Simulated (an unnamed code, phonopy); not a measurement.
## Cu (Copper): B_T against temperature, fitted and tested on a withheld row

System: Cu (Copper), 1 Cu in the cell, space group Fm-3m. Cell as run: a = 2.520, b = 2.520, c = 2.520 Å, angles 60.0, 60.0, 60.0°, 1 atoms. From the study “Cu (Copper, Fm-3m): phonons against volume”.

Method: DFT PBEsol, scalar-relativistic, plane waves, PAW (unnamed code). Settings shared by all rows: cutoff 420 eV.

Phonopy-qha, vinet fit of F(V) at each temperature; no electronic free energy.

Results; the value marked ? is withheld:

| temperature (K) | B_T (GPa) |
| --- | --- |
| 100 | 163.71 |
| 150 | 161.97 |
| 200 | 160.08 |
| 250 | 158.13 |
| 300 | ? |
| 350 | 154.12 |
| 400 | 152.07 |
| 450 | 150.00 |
| 500 | 147.92 |
| 550 | 145.81 |
| 600 | 143.68 |
| 650 | 141.53 |
| 700 | 139.36 |
| 750 | 137.17 |

Q: What B_T should the row at temperature = 300 K hold? Fit a suitable law to the other rows.

**Law.** Once most modes are excited, both the growth of the volume and the vibrations' own part of the curvature go almost in proportion to T, so B_T is close to a straight line. Only rows from 300 K up are used. In symbols, B_T = c0 + c1 τ, τ = T/100 K, with B_T in GPa.

**Fit.** Least squares on 9 rows: the means are 5.5 for τ and 145.74 for the value; the sums about the means are Sxx = 15 and Sxy = -63.555. So c1 = Sxy/Sxx = -4.237 and c0 = 145.74 − c1 × 5.5 = 169.043.

```csv
temperature (K),τ,computed,fit,computed − fit
350,3.5,154.12,154.214,-0.094
400,4,152.07,152.095,-0.025
450,4.5,150.00,149.977,0.023
500,5,147.92,147.858,0.062
550,5.5,145.81,145.740,0.070
600,6,143.68,143.621,0.059
650,6.5,141.53,141.502,0.028
700,7,139.36,139.384,-0.024
750,7.5,137.17,137.266,-0.096
```

The modulus falls by 4.24 GPa for each 100 K, 2.7 % of its value at 300 K.

**Prediction.** At temperature = 300 K, τ = 3, so the law predicts 156.332 GPa. The computed value is 156.14 GPa, 0.192 below the prediction (0.1 % of it). The row lies beyond the fitted rows, so this is an extrapolation. The miss is 3.2 times the rms residual of the fit, 0.060.

Wall times in the study that this comes from, which may hold more runs than are used here (unnamed code, PBEsol, Cu, 1 atom, cutoff 420 eV), all on 8 threads of Arm Neoverse N1, shared host:

| run | k-mesh | q-mesh | runs | wall time |
| --- | --- | --- | --- | --- |
| SCF | 8×8×8 | – | 1 | 0.41 s |
| cell relaxation | 20×20×20 | – | 1 | 4.1 s |
| cell relaxation | 24×24×24 | – | 1 | 4 s |
| DFPT phonons | 24×24×24 | 6×6×6 | 6 | 13 min each |
| SCF | 24×24×24 | – | 5 | 1.1 to 1.4 s each |

[Logs are printed without paths, hosts, clocks, repeated set-up lines and the standing remarks that a program may print on its own settings, such as how far it seeks lower states.]

[Hosts, paths, dates, database ids (printed as entryN), source tags and the programs' standing remarks are cut or masked in the printed files.]

[A step with changed settings may run another functional than the one named; its input shows which.]

[Pressures of single members of a volume series are the stress at the run's cutoff; with an incomplete basis they can lie off −dE/dV of the same runs, and they are not shown converged.]
